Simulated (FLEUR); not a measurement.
# ZnFe3C: parallel and opposed starts

A self-consistent run ends on one state, which hangs on the start. Several orders of ZnFe3C are started in FLEUR and their energies compared.

Main program and level: FLEUR MaX-R8.1; PBE; all-electron FLAPW, Dirac cores, scalar-relativistic bands.

## (1) The starting structure

The structure is cubic, space group Pm-3m (No. 221). Conventional cell: a = 3.773 Å, b = 3.773 Å, c = 3.773 Å, α = 90.00°, β = 90.00°, γ = 90.00°. Nearest to Zn lie 12 Fe at 2.67 Å. Fe has 2 C at 1.89 Å and 4 Zn at 2.67 Å and 8 Fe at 2.67 Å nearest. Nearest to C lie 6 Fe at 1.89 Å. Farther neighbours are not listed.

As a file:

```
Zn Fe C
1.0
     3.77289    0.00000    0.00000
     0.00000    3.77289    0.00000
     0.00000    0.00000    3.77289
Zn Fe C
1 3 1
Direct
  0.00000 0.00000 0.00000
  0.50000 0.00000 0.50000
  0.00000 0.50000 0.50000
  0.50000 0.50000 0.00000
  0.50000 0.50000 0.50000
```

The cell comes from a database of computed structures and need not be the stable phase.

## (2) Order 1, typed as ferro +++

The parallel start is the test of whether parallel moments hold.

inpgen writes inp.xml from crystal.txt; cutoffs, mixing, functional, smearing and local orbitals are then set in the file. The k list default-1 (kpts.xml, not shown) is a Γ-centred 8×8×8 mesh; where the ranks do not divide the number of points, some are split in two of half the weight.

inp.xml

```
<?xml version="1.0" encoding="UTF-8" standalone="no"?>
<fleurInput fleurInputVersion="0.39">
   <comment>
      ZnFe3C
   </comment>
   <calculationSetup>
      <cutoffs Kmax="4.4" Gmax="13.2" GmaxXC="13.2" numbands="0"/>
      <scfLoop itmax="90" minDistance="0.00002" maxIterBroyd="15" imix="Anderson" alpha="0.05" precondParam="0.0" spinf="2.0" sdNocoIR="T"/>
      <coreElectrons ctail="T" frcor="F" kcrel="0" coretail_lmax="0"/>
      <xcFunctional name="pbe" relativisticCorrections="F"/>
      <magnetism jspins="2"/>
      <soc l_soc="F" theta="0.0" phi="0.0" spav="F"/>
      <expertModes spex="0" secvar="F"/>
      <geometryOptimization l_f="F" forcealpha="1.0" forcemix="BFGS" epsdisp="0.00001" epsforce="0.00001"/>
      <ldaU l_linMix="F" mixParam="0.05" spinf="1.0"/>
   </calculationSetup>
   <cell>
      <bzIntegration valenceElectrons="64.0" mode="hist" fermiSmearingEnergy="0.00110248">
         <kPointListSelection listName="default-1"/>
         <xi:include xmlns:xi="http://www.w3.org/2001/XInclude" href="kpts.xml"> </xi:include>
      </bzIntegration>
      <xi:include xmlns:xi="http://www.w3.org/2001/XInclude" href="sym.xml"> </xi:include>
      <bulkLattice scale="1.0">
         <bravaisMatrix>
            <row-1>    7.1297287982420929     0.0000000000000000     0.0000000000000000</row-1>
            <row-2>    0.0000000000000000     7.1297287982420929     0.0000000000000000</row-2>
            <row-3>    0.0000000000000000     0.0000000000000000     7.1297287982420929</row-3>
         </bravaisMatrix>
      </bulkLattice>
   </cell>
   <atomSpecies>
      <species name="Zinc (Zn)" element="Zn" atomicNumber="30">
         <mtSphere radius="2.69" gridPoints="889" logIncrement="0.014"/>
         <atomicCutoffs lmax="10" lnonsphr="8"/>
         <electronConfig flipSpins="F">
            <coreConfig>(1s1/2) (2s1/2) (2p1/2) (2p3/2) (3s1/2) (3p1/2) (3p3/2)</coreConfig>
            <valenceConfig>(4s1/2) (3d3/2) (3d5/2)</valenceConfig>
         </electronConfig>
         <energyParameters s="4" p="4" d="3" f="4"/>
      </species>
      <species name="Iron (Fe) 2.801" element="Fe" atomicNumber="26">
         <mtSphere radius="2.22" gridPoints="735" logIncrement="0.017"/>
         <atomicCutoffs lmax="8" lnonsphr="6"/>
         <electronConfig flipSpins="F">
            <coreConfig>(1s1/2) (2s1/2) (2p1/2) (2p3/2)</coreConfig>
            <valenceConfig>(3s1/2) (3p1/2) (3p3/2) (4s1/2) (3d3/2) (3d5/2)</valenceConfig>
            <stateOccupation state="(3d3/2)" spinUp="1.4005" spinDown="0.9995"/>
            <stateOccupation state="(3d5/2)" spinUp="3.0" spinDown="0.6"/>
         </electronConfig>
         <energyParameters s="4" p="4" d="3" f="4"/>
         <lo type="SCLO" l="0" n="3" eDeriv="0"/>
         <lo type="SCLO" l="1" n="3" eDeriv="0"/>
      </species>
      <species name="Carbon (C)" element="C" atomicNumber="6">
         <mtSphere radius="1.26" gridPoints="417" logIncrement="0.024"/>
         <atomicCutoffs lmax="6" lnonsphr="4"/>
         <electronConfig flipSpins="F">
            <coreConfig>(1s1/2)</coreConfig>
            <valenceConfig>(2s1/2) (2p1/2) (2p3/2)</valenceConfig>
            <stateOccupation state="(2p1/2)" spinUp="0.333333" spinDown="0.333333"/>
            <stateOccupation state="(2p3/2)" spinUp="0.666667" spinDown="0.666667"/>
         </electronConfig>
         <energyParameters s="2" p="2" d="3" f="4"/>
      </species>
   </atomSpecies>
   <atomGroups>
      <atomGroup species="Zinc (Zn)">
         <relPos label="                   1">.0000000000 .0000000000 .0000000000</relPos>
         <force calculate="T" relaxXYZ="TTT"/>
      </atomGroup>
      <atomGroup species="Iron (Fe) 2.801">
         <relPos label="                   2">1.000/2.000 .0000000000 1.000/2.000</relPos>
         <relPos label="                   3">.0000000000 1.000/2.000 1.000/2.000</relPos>
         <relPos label="                   4">1.000/2.000 1.000/2.000 .0000000000</relPos>
         <force calculate="T" relaxXYZ="TTT"/>
      </atomGroup>
      <atomGroup species="Carbon (C)">
         <relPos label="                   5">1.000/2.000 1.000/2.000 1.000/2.000</relPos>
         <force calculate="T" relaxXYZ="TTT"/>
      </atomGroup>
   </atomGroups>
   <output dos="F" band="F" slice="F">
      <bandDOS minEnergy="-.5*Htr" maxEnergy="0.5*Htr" sigma="0.015" storeEVData="T"/>
      <plotting iplot="0" polar="F">
         <plot TwoD="T" vec1="  1.0  0.0  0.0" vec2="  0.0  1.0  0.0" vec3="  0.0  0.0  1.0" zero="  0.0  0.0  0.0" file="plot"/>
      </plotting>
      <moessbauerParams electricFieldGradient="F" isomerShift="F" coreHyperfine="F" valenceHyperfine="F"/>
   </output>
</fleurInput>
```

crystal.txt

```
ZnFe3C
&input film=F cartesian=F /
3.77289000000  0.00000000000  0.00000000000
0.00000000000  3.77289000000  0.00000000000
0.00000000000  0.00000000000  3.77289000000
1.8897261246
1.0 1.0 1.0

5
30 0.00000000000  0.00000000000  0.00000000000
26 0.50000000000  0.00000000000  0.50000000000 : 2.801
26 0.00000000000  0.50000000000  0.50000000000 : 2.801
26 0.50000000000  0.50000000000  0.00000000000 : 2.801
6 0.50000000000  0.50000000000  0.50000000000

&kpt div1=8 div2=8 div3=8 gamma=T /
```

Launch:

```console
OMP_NUM_THREADS=1 inpgen -f crystal.txt > inpgen.log  # inp.xml is then edited as shown
OMP_NUM_THREADS=1 mpirun -n 4 fleur_MPI > fleur.log
```

What it wrote:

```text
Welcome to FLEUR        (www.flapw.de)
      MaX-Release 8.1          (www.max-centre.eu)

 ========== k-point set info ==========
 Selected k-point list: default-1
 k-point list type: mesh
 0 x 0 x 0
 Number of k points: 36

 ------------Calculation Setup---------------------------
 Number of MPI-tasks      :            4
 Number of PE/node        :            4
 Number of OMP-threads    :            1
 k-points in parallel     :            4
 pe's per k-point         :            1
 No of k-point loops      :            9
 Eigenvalue solver        :       lapack
 Number of basis functions:          582
 Approximate size of matrices (H+S) per k-point:         0.005 GB
 --------------------------------------------------------
Nuclear radius smaller than smallest radial mesh point for atom type 3 -- skipping its core isomer shift
 Iteration:     1   Distance:      28.00497891 me/bohr^3
Nuclear radius smaller than smallest radial mesh point for atom type 3 -- skipping its core isomer shift
 Iteration:     2   Distance:      22.00263305 me/bohr^3
Nuclear radius smaller than smallest radial mesh point for atom type 3 -- skipping its core isomer shift
 Iteration:     3   Distance:      11.77225321 me/bohr^3
Nuclear radius smaller than smallest radial mesh point for atom type 3 -- skipping its core isomer shift
 Iteration:     4   Distance:      10.31626489 me/bohr^3
Nuclear radius smaller than smallest radial mesh point for atom type 3 -- skipping its core isomer shift
 Iteration:     5   Distance:       8.97434650 me/bohr^3
Nuclear radius smaller than smallest radial mesh point for atom type 3 -- skipping its core isomer shift
 Iteration:     6   Distance:       8.86786908 me/bohr^3
Nuclear radius smaller than smallest radial mesh point for atom type 3 -- skipping its core isomer shift
 Iteration:     7   Distance:       7.38417837 me/bohr^3
Nuclear radius smaller than smallest radial mesh point for atom type 3 -- skipping its core isomer shift
 Iteration:     8   Distance:       6.99218742 me/bohr^3
Nuclear radius smaller than smallest radial mesh point for atom type 3 -- skipping its core isomer shift
 Iteration:     9   Distance:       6.95489213 me/bohr^3
Nuclear radius smaller than smallest radial mesh point for atom type 3 -- skipping its core isomer shift
 Iteration:    10   Distance:       6.95406300 me/bohr^3
Nuclear radius smaller than smallest radial mesh point for atom type 3 -- skipping its core isomer shift
[... 18 iterations left out ...]
 Iteration:    29   Distance:       0.01135940 me/bohr^3
Nuclear radius smaller than smallest radial mesh point for atom type 3 -- skipping its core isomer shift
 Iteration:    30   Distance:       0.01096727 me/bohr^3
Nuclear radius smaller than smallest radial mesh point for atom type 3 -- skipping its core isomer shift
 Iteration:    31   Distance:       0.00268201 me/bohr^3
Nuclear radius smaller than smallest radial mesh point for atom type 3 -- skipping its core isomer shift
 Iteration:    32   Distance:       0.00104409 me/bohr^3
Nuclear radius smaller than smallest radial mesh point for atom type 3 -- skipping its core isomer shift
 Iteration:    33   Distance:       0.00068267 me/bohr^3
Nuclear radius smaller than smallest radial mesh point for atom type 3 -- skipping its core isomer shift
 Iteration:    34   Distance:       0.00040090 me/bohr^3
Nuclear radius smaller than smallest radial mesh point for atom type 3 -- skipping its core isomer shift
 Iteration:    35   Distance:       0.00037038 me/bohr^3
Nuclear radius smaller than smallest radial mesh point for atom type 3 -- skipping its core isomer shift
 Iteration:    36   Distance:       0.00011414 me/bohr^3
Nuclear radius smaller than smallest radial mesh point for atom type 3 -- skipping its core isomer shift
 Iteration:    37   Distance:       0.00004717 me/bohr^3
Nuclear radius smaller than smallest radial mesh point for atom type 3 -- skipping its core isomer shift
 Iteration:    38   Distance:       0.00001965 me/bohr^3

 ********************************************************************
 Run finished successfully
 Stop message:
   all done
 ********************************************************************

--- out.xml (last complete iteration) ---
<iteration numberForCurrentRun="   38" overallNumber="   38">
         [... left out ...]
         <bandgap value="0.0021108822" units="eV"/>
         <sumValenceSingleParticleEnergies value="-34.8768194192" units="Htr"/>
         <FermiEnergy value="0.4009094234" units="Htr"/>
         <valenceDensity>
            <mtCharges spin="1">
               <mtCharge atomType="1" total="5.8393107" s="0.4050046" p="0.3960004" d="4.9947650" f="0.0299076"/>
               <mtCharge atomType="2" total="8.1650222" s="1.1536642" p="3.1851415" d="3.8027448" f="0.0178345"/>
               <mtCharge atomType="3" total="0.8291183" s="0.3013302" p="0.5181309" d="0.0087020" f="0.0008369"/>
            </mtCharges>
            <mtCharges spin="2">
               <mtCharge atomType="1" total="5.9480801" s="0.4397939" p="0.5000244" d="4.9731563" f="0.0259354"/>
               <mtCharge atomType="2" total="6.6947730" s="1.1538295" p="3.1946398" d="2.3208697" f="0.0192785"/>
               <mtCharge atomType="3" total="0.9107313" s="0.3092895" p="0.5919092" d="0.0087208" f="0.0007347"/>
            </mtCharges>
            <spinDependentCharge spin="1" total="34.0445071" interstitial="2.8810113" mtSpheres="31.1634958"/>
            <spinDependentCharge spin="2" total="29.9554929" interstitial="3.0123624" mtSpheres="26.9431304"/>
            <totalCharge value="63.9999999999"/>
         </valenceDensity>
         [... left out ...]
         <allElectronCharges>
            <spinDependentCharge spin="1" total="59.0445071" interstitial="2.8813772" mtSpheres="56.1631299"/>
            <spinDependentCharge spin="2" total="54.9554928" interstitial="3.0127326" mtSpheres="51.9427602"/>
            <totalCharge value="113.9999999809"/>
         </allElectronCharges>
         <magneticMomentsInMTSpheres units="muBohr">
            <globalMagMoment atomType="1" vec="0.00000   0.00000  -0.10877"/>
            <localMagMoment atomType="1" vec="0.00000   0.00000  -0.10877"/>
            <globalMagMoment atomType="2" vec="0.00000   0.00000   1.47025"/>
            <localMagMoment atomType="2" vec="0.00000   0.00000   1.47025"/>
            <globalMagMoment atomType="3" vec="0.00000   0.00000  -0.08161"/>
            <localMagMoment atomType="3" vec="0.00000   0.00000  -0.08161"/>
         </magneticMomentsInMTSpheres>
         <moessbauerParams unitsHFF="kG" unitsIS="e/bohr^3" unitsEFG="Htr/bohr^2">
         </moessbauerParams>
         <totalEnergy value="    -5652.6362731321" units="Htr">
            <sumOfEigenvalues value="    -3244.2684222602">
               <coreElectrons value="-3209.3916028410"/>
               <valenceElectrons value="-34.8768194192"/>
            </sumOfEigenvalues>
            <densityCoulombPotentialIntegral value="-8664.3090977008"/>
            <densityEffectivePotentialIntegral value="-8982.3233726098"/>
            <chargeDenXCDenIntegral value="-244.9384688907"/>
            <FockExchangeEnergyValence value="0.0000000000"/>
            <FockExchangeEnergyCore value="0.0000000000"/>
            <atomTypeDependentContributions atomType="1">
               <electronNucleiInteractionDifferentMTs value="2166.7720967992"/>
               <MadelungTerm value="-7.5909351562"/>
            </atomTypeDependentContributions>
            <atomTypeDependentContributions atomType="2">
               <electronNucleiInteractionDifferentMTs value="4560.4443281476"/>
               <MadelungTerm value="-32.8779654273"/>
            </atomTypeDependentContributions>
            <atomTypeDependentContributions atomType="3">
               <electronNucleiInteractionDifferentMTs value="40.8572818536"/>
               <MadelungTerm value="-5.0555983569"/>
            </atomTypeDependentContributions>
            <tkbTimesEntropy value="0.0004896509"/>
            <freeEnergy value="-5652.6367627831"/>
            <extrapolationTo0K value="-5652.6365179576"/>
         </totalEnergy>
         <densityConvergence units="me/bohr^3">
            <chargeDensity spin="1" distance="0.0000122406"/>
            <chargeDensity spin="2" distance="0.0000100324"/>
            <overallChargeDensity distance="0.0000107118"/>
            <spinDensity distance="0.0000196525"/>
         </densityConvergence>
      </iteration>
```

It took 2 min on 4 MPI ranks of Arm Neoverse V1, shared host; peak memory 0.29 GiB.

Spin moment in the muffin-tin sphere by atom:

```csv
atom,spin moment in the muffin-tin sphere (μB)
Zn1,-0.11
Fe2,1.47
Fe3,1.47
Fe4,1.47
C5,-0.08
```

Read from the output:

```yaml
free_energy: -153816.0823 eV
program_s_band_gap_on_this_mesh_in_a_metal_only_a_level_spacing: 0.002111 eV
magnetization: 4.089 μB
final_state: ferromagnetic, with opposed induced moments
```

After 38 cycles the largest moment stands at 1.47 μB.

## (3) Start 2: ferri ++-

Reversing part of the moments tests the sign of the couplings between them.

inp.xml: that of step 2 with these lines changed.

```diff
@@ -53,2 +53,15 @@
       </species>
+      <species name="Iron (Fe) -2.801" element="Fe" atomicNumber="26">
+         <mtSphere radius="2.22" gridPoints="735" logIncrement="0.017"/>
+         <atomicCutoffs lmax="8" lnonsphr="6"/>
+         <electronConfig flipSpins="F">
+            <coreConfig>(1s1/2) (2s1/2) (2p1/2) (2p3/2)</coreConfig>
+            <valenceConfig>(3s1/2) (3p1/2) (3p3/2) (4s1/2) (3d3/2) (3d5/2)</valenceConfig>
+            <stateOccupation state="(3d3/2)" spinUp="0.9995" spinDown="1.4005"/>
+            <stateOccupation state="(3d5/2)" spinUp="0.6" spinDown="3.0"/>
+         </electronConfig>
+         <energyParameters s="4" p="4" d="3" f="4"/>
+         <lo type="SCLO" l="0" n="3" eDeriv="0"/>
+         <lo type="SCLO" l="1" n="3" eDeriv="0"/>
+      </species>
       <species name="Carbon (C)" element="C" atomicNumber="6">
@@ -73,2 +86,5 @@
          <relPos label="                   3">.0000000000 1.000/2.000 1.000/2.000</relPos>
+         <force calculate="T" relaxXYZ="TTT"/>
+      </atomGroup>
+      <atomGroup species="Iron (Fe) -2.801">
          <relPos label="                   4">1.000/2.000 1.000/2.000 .0000000000</relPos>
```

crystal.txt: that of step 2 with these lines changed.

```diff
@@ -12,3 +12,3 @@
 26 0.00000000000  0.50000000000  0.50000000000 : 2.801
-26 0.50000000000  0.50000000000  0.00000000000 : 2.801
+26 0.50000000000  0.50000000000  0.00000000000 : -2.801
 6 0.50000000000  0.50000000000  0.50000000000
```

What it wrote:

```text
[banner, memory and clock lines left out]
Welcome to FLEUR        (www.flapw.de)
      MaX-Release 8.1          (www.max-centre.eu)

 ========== k-point set info ==========
 Selected k-point list: default-1
 k-point list type: mesh
 0 x 0 x 0
 Number of k points: 76

 [... set-up left out ...]
 Iteration:     1   Distance:      27.42868379 me/bohr^3
Nuclear radius smaller than smallest radial mesh point for atom type 4 -- skipping its core isomer shift
 Iteration:     2   Distance:      21.77486967 me/bohr^3
Nuclear radius smaller than smallest radial mesh point for atom type 4 -- skipping its core isomer shift
 Iteration:     3   Distance:      12.36729005 me/bohr^3
Nuclear radius smaller than smallest radial mesh point for atom type 4 -- skipping its core isomer shift
 Iteration:     4   Distance:      11.04833350 me/bohr^3
Nuclear radius smaller than smallest radial mesh point for atom type 4 -- skipping its core isomer shift
 Iteration:     5   Distance:      10.74010390 me/bohr^3
Nuclear radius smaller than smallest radial mesh point for atom type 4 -- skipping its core isomer shift
 Iteration:     6   Distance:       8.14870373 me/bohr^3
Nuclear radius smaller than smallest radial mesh point for atom type 4 -- skipping its core isomer shift
 Iteration:     7   Distance:       7.01056578 me/bohr^3
Nuclear radius smaller than smallest radial mesh point for atom type 4 -- skipping its core isomer shift
 Iteration:     8   Distance:       5.25882097 me/bohr^3
Nuclear radius smaller than smallest radial mesh point for atom type 4 -- skipping its core isomer shift
[... lines left out ...]
[... 70 iterations left out ...]
[... lines left out ...]
Nuclear radius smaller than smallest radial mesh point for atom type 4 -- skipping its core isomer shift
 Iteration:    85   Distance:       1.13074503 me/bohr^3
Nuclear radius smaller than smallest radial mesh point for atom type 4 -- skipping its core isomer shift
 Iteration:    86   Distance:       1.11529373 me/bohr^3
Nuclear radius smaller than smallest radial mesh point for atom type 4 -- skipping its core isomer shift
 Iteration:    87   Distance:       1.06281988 me/bohr^3
Nuclear radius smaller than smallest radial mesh point for atom type 4 -- skipping its core isomer shift
 Iteration:    88   Distance:       0.72939355 me/bohr^3
Nuclear radius smaller than smallest radial mesh point for atom type 4 -- skipping its core isomer shift
 Iteration:    89   Distance:       0.69446918 me/bohr^3
Nuclear radius smaller than smallest radial mesh point for atom type 4 -- skipping its core isomer shift
 Iteration:    90   Distance:       0.73672063 me/bohr^3

 ********************************************************************
 Run finished successfully
 Stop message:
   all done
 ********************************************************************

--- out.xml (last complete iteration) ---
<iteration numberForCurrentRun="   90" overallNumber="   90">
         [... left out ...]
         <bandgap value="0.0000547379" units="eV"/>
         <sumValenceSingleParticleEnergies value="-34.8909103364" units="Htr"/>
         <FermiEnergy value="0.4014444811" units="Htr"/>
         [... left out ...]
         <magneticMomentsInMTSpheres units="muBohr">
            <globalMagMoment atomType="1" vec="0.00000   0.00000  -0.05307"/>
            <globalMagMoment atomType="2" vec="0.00000   0.00000   1.45381"/>
            <globalMagMoment atomType="3" vec="0.00000   0.00000  -1.38870"/>
            <globalMagMoment atomType="4" vec="0.00000   0.00000  -0.02669"/>
         </magneticMomentsInMTSpheres>
         [... left out ...]
         <totalEnergy value="    -5652.6210245437" units="Htr">
            <sumOfEigenvalues value="    -3244.2934583066">
               <coreElectrons value="-3209.4025479703"/>
               <valenceElectrons value="-34.8909103364"/>
            </sumOfEigenvalues>
         [... left out ...]
            <freeEnergy value="-5652.6217996107"/>
            <extrapolationTo0K value="-5652.6214120772"/>
         </totalEnergy>
         <densityConvergence units="me/bohr^3">
            <chargeDensity spin="1" distance="0.3862073281"/>
            <chargeDensity spin="2" distance="0.4605408069"/>
            <overallChargeDensity distance="0.4239700189"/>
            <spinDensity distance="0.7367206345"/>
         </densityConvergence>
      </iteration>
```

The job ended after 9.4 min (4 MPI ranks; peak memory 0.36 GiB).

The run stopped without converging, so none of its numbers is a property of the system.

After 90 cycles the density distance stands at 0.74 me/bohr³, above the threshold of 2e-05.

(Continued in part 2 of 2.)

[Logs and program files are shortened in this print: banners, set-up blocks, solver, clock and traceback lines can be left out without a mark of their own.]

[Logs are printed without paths, hosts, clocks, repeated set-up lines and the standing remarks that a program may print on its own settings, such as how far it seeks lower states.]

[Hosts, paths, dates, database ids (printed as entryN), source tags and the programs' standing remarks are cut or masked in the printed files.]

[Where a cell is said to come from a database of computed structures, the database is the Materials Project.]
